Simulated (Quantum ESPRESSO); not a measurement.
# Calculated records

**NaI (Fm-3m): zone-centre phonons**

Symmetry: Fm-3m, No. 225, cubic system. Conventional cell: a = 6.263 Å, b = 6.263 Å, c = 6.263 Å, α = 90.00°, β = 90.00°, γ = 90.00°. Nearest to Na lie 6 I at 3.13 Å. Nearest to I lie 6 Na at 3.13 Å. Farther neighbours and most contacts between anions are not listed.

```yaml
method: DFT LDA, scalar-relativistic, plane waves, PseudoDojo norm-conserving pseudopotentials
program: Quantum ESPRESSO 7.5
settings_of_one_run: cutoff 97 Ry, 8×8×8 k-mesh, fixed occupations, response threshold 1.00e-18, field response on, q point (0, 0, 0)
notes: These are harmonic frequencies at zero temperature: anharmonic shifts and linewidths and thermal expansion are left out. Spin-orbit coupling is left out, which can matter for the heavy elements here.
space_group_after_relaxation: Fm-3m
volume_per_atom: 30.7 Å³
gap_on_the_k_mesh: 3.61 eV
highest_optical_zone_centre_mode_no_lo_to_term: 130.2 cm⁻¹
highest_mode_moved_by_the_lo_to_term: 180.0 cm⁻¹
mean_high_frequency_dielectric_constant: 3.64
largest_born_charge_in_size_third_of_the_trace: 1.17 e
mean_static_dielectric_constant: 6.96
imaginary_optical_modes_at_the_zone_centre_no_q_mesh_in_this_session: none
```

At the LDA level the optical modes of NaI (Fm-3m) at the zone centre (no LO-TO term) lie at 130 cm⁻¹. Along the directions run, the highest mode that the macroscopic field moves lies at 180 cm⁻¹.

Wall times in the study that this comes from, which may hold more runs than are used here (LDA, NaI, 2 atoms), on shared hosts:

| program | run | k-mesh | cutoff | hardware | runs | wall time |
| --- | --- | --- | --- | --- | --- | --- |
| Quantum ESPRESSO's pw.x | SCF | 6×6×6 | 97 Ry | 4 MPI ranks of Arm Neoverse V1 | 1 | 5.3 s |
| Quantum ESPRESSO's pw.x | cell relaxation | 6×6×6 | 116 Ry | 4 MPI ranks of Arm Neoverse V1 | 1 | 51 s |
| Quantum ESPRESSO's pw.x | SCF | 8×8×8 | 97 Ry | 4 MPI ranks of Arm Neoverse V1 | 5 | 13 to 14 s each |
| Quantum ESPRESSO's ph.x | phonons by linear response | 8×8×8 | 97 Ry | 4 MPI ranks of Arm Neoverse V1 | 5 | 4.4 to 4.7 min each |
| Quantum ESPRESSO's dynmat.x | zone-centre modes, IR and Raman | 8×8×8 | 97 Ry | 1 thread of Arm Neoverse V1 | 2 | 0.45 to 0.47 s each |

Each time is that of one step. Some steps read the files of earlier runs, which need not all be listed here.

[Host names and launcher messages were left out of these logs when they were recorded.]

[Logs are printed without paths, hosts, clocks, repeated set-up lines and the standing remarks that a program may print on its own settings, such as how far it seeks lower states.]

[Hosts, paths, dates, database ids (printed as entryN), source tags and the programs' standing remarks are cut or masked in the printed files.]
